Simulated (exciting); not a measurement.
Consider SrHfO3, space group P4mm.

```xyz
5
Lattice="4.1381 0.0000 0.0000 0.0000 4.1381 0.0000 0.0000 0.0000 4.1467" Properties=species:S:1:pos:R:3 pbc="T T T"
Hf    0.0000    0.0000    4.1170
Sr    2.0691    2.0691    2.1348
O     0.0000    0.0000    2.0150
O     0.0000    2.0691    4.0440
O     2.0691    0.0000    4.0440
```

Absorber: atom 2, with 4 O at 2.82 Å, 4 O at 2.93 Å and 4 O at 3.05 Å (distorted cuboctahedral, site symmetry 4mm). Method: exciting, all-electron LAPW+lo, LDA, exchange and screened direct term (singlet BSE), 3×3×3 shifted k points, 36 conduction bands, |G+q| up to 3 bohr⁻¹ (2 in the exchange term), full RPA screening with nempty = 61, Lorentzian half width 0.69 eV.

What does the Sr L₃ spectrum look like, and is there a bound core exciton?

Bound core exciton? Yes on this mesh: the first bright state (over 5 % of the brightest) lies at -1.62 eV from the Kohn–Sham onset and at -1.94 eV from the lowest bare transition of its own mesh. Maxima (height): -1.5 eV (1.00) and 16.8 eV (0.13).

Energy from the Kohn–Sham onset, core level to the lowest empty state found on the meshes used; Im ε in relative units:

| E (eV) | Im ε |
| --- | --- |
| -6.5 | 0.02 |
| -6.0 | 0.03 |
| -5.5 | 0.03 |
| -5.0 | 0.04 |
| -4.5 | 0.05 |
| -4.0 | 0.07 |
| -3.5 | 0.11 |
| -3.0 | 0.18 |
| -2.5 | 0.32 |
| -2.0 | 0.63 |
| -1.5 | 0.99 |
| -1.0 | 0.75 |
| -0.5 | 0.42 |
| 0.0 | 0.27 |
| 0.5 | 0.19 |
| 1.0 | 0.15 |
| 1.5 | 0.12 |
| 2.0 | 0.11 |
| 2.5 | 0.10 |
| 3.0 | 0.09 |
| 3.5 | 0.08 |
| 4.0 | 0.07 |
| 4.5 | 0.06 |
| 5.0 | 0.05 |
| 5.5 | 0.04 |
| 6.0 | 0.04 |
| 6.5 | 0.04 |
| 7.0 | 0.04 |
| 7.5 | 0.05 |
| 8.0 | 0.05 |
| 8.5 | 0.05 |
| 9.0 | 0.06 |
| 9.5 | 0.07 |
| 10.0 | 0.08 |
| 10.5 | 0.09 |
| 11.0 | 0.10 |
| 11.5 | 0.11 |
| 12.0 | 0.10 |
| 12.5 | 0.09 |
| 13.0 | 0.08 |
| 13.5 | 0.07 |
| 14.0 | 0.07 |
| 14.5 | 0.08 |
| 15.0 | 0.08 |
| 15.5 | 0.10 |
| 16.0 | 0.12 |
| 16.5 | 0.13 |
| 17.0 | 0.13 |
| 17.5 | 0.12 |
| 18.0 | 0.10 |
| 18.5 | 0.10 |
| 19.0 | 0.09 |
| 19.5 | 0.07 |
| 20.0 | 0.06 |
| 20.5 | 0.06 |
| 21.0 | 0.07 |
| 21.5 | 0.07 |
| 22.0 | 0.07 |
| 22.5 | 0.07 |
| 23.0 | 0.07 |

Binding energies aren't converged on 27 k points, and fine structure above the first lines is partly noise of the mesh. The kernel cutoff is low for a compact core orbital, so the effect of exchange is a lower bound. The zero comes from the unshifted 4×4×4 ground-state mesh; it is exact only where the band minimum lies on that mesh. The conduction states carry no spin here, so the exchange coupling to the spinor core hole is only partly held. This core level is treated alone, with no coupling to its spin–orbit partner. The structure is a Materials Project entry, computed there, and may be a hypothetical form.

Measured cost of this study's runs, whether or not they are used above (exciting, LDA, LAPW, SrHfO3, 5 atoms), on shared hosts:

| run | k-mesh | empty bands | hardware | runs | wall time |
| --- | --- | --- | --- | --- | --- |
| SCF | 4×4×4 | – | 4 MPI ranks of Intel Xeon at 2.70GHz | 3 | 2 to 2.2 min each |
| core-level BSE | 3×3×3 | 36 | 4 MPI ranks of Intel Xeon at 2.70GHz | 2 | 14 to 15 min each |
| independent-particle core spectrum, from stored matrix elements | 3×3×3 | 36 | 4 threads of Intel Xeon at 2.70GHz | 1 | 4.5 s |
| core-level BSE without the direct term, from stored matrix elements | 3×3×3 | 36 | 4 threads of Intel Xeon at 2.70GHz | 1 | 82 s |
| core-level BSE, from stored matrix elements (altered settings) | 3×3×3 | 1 | 4 MPI ranks of Intel Xeon at 2.70GHz | 1 | 1.9 min |

Each time is that of one step. Some steps read the files of earlier runs, which need not all be listed here.

[Banner, clock and machine lines of the logs are left out without a mark of their own.]

[Logs are printed without paths, hosts, clocks, repeated set-up lines and the standing remarks that a program may print on its own settings, such as how far it seeks lower states.]

[Hosts, paths, dates, database ids (printed as entryN), source tags and the programs' standing remarks are cut or masked in the printed files.]
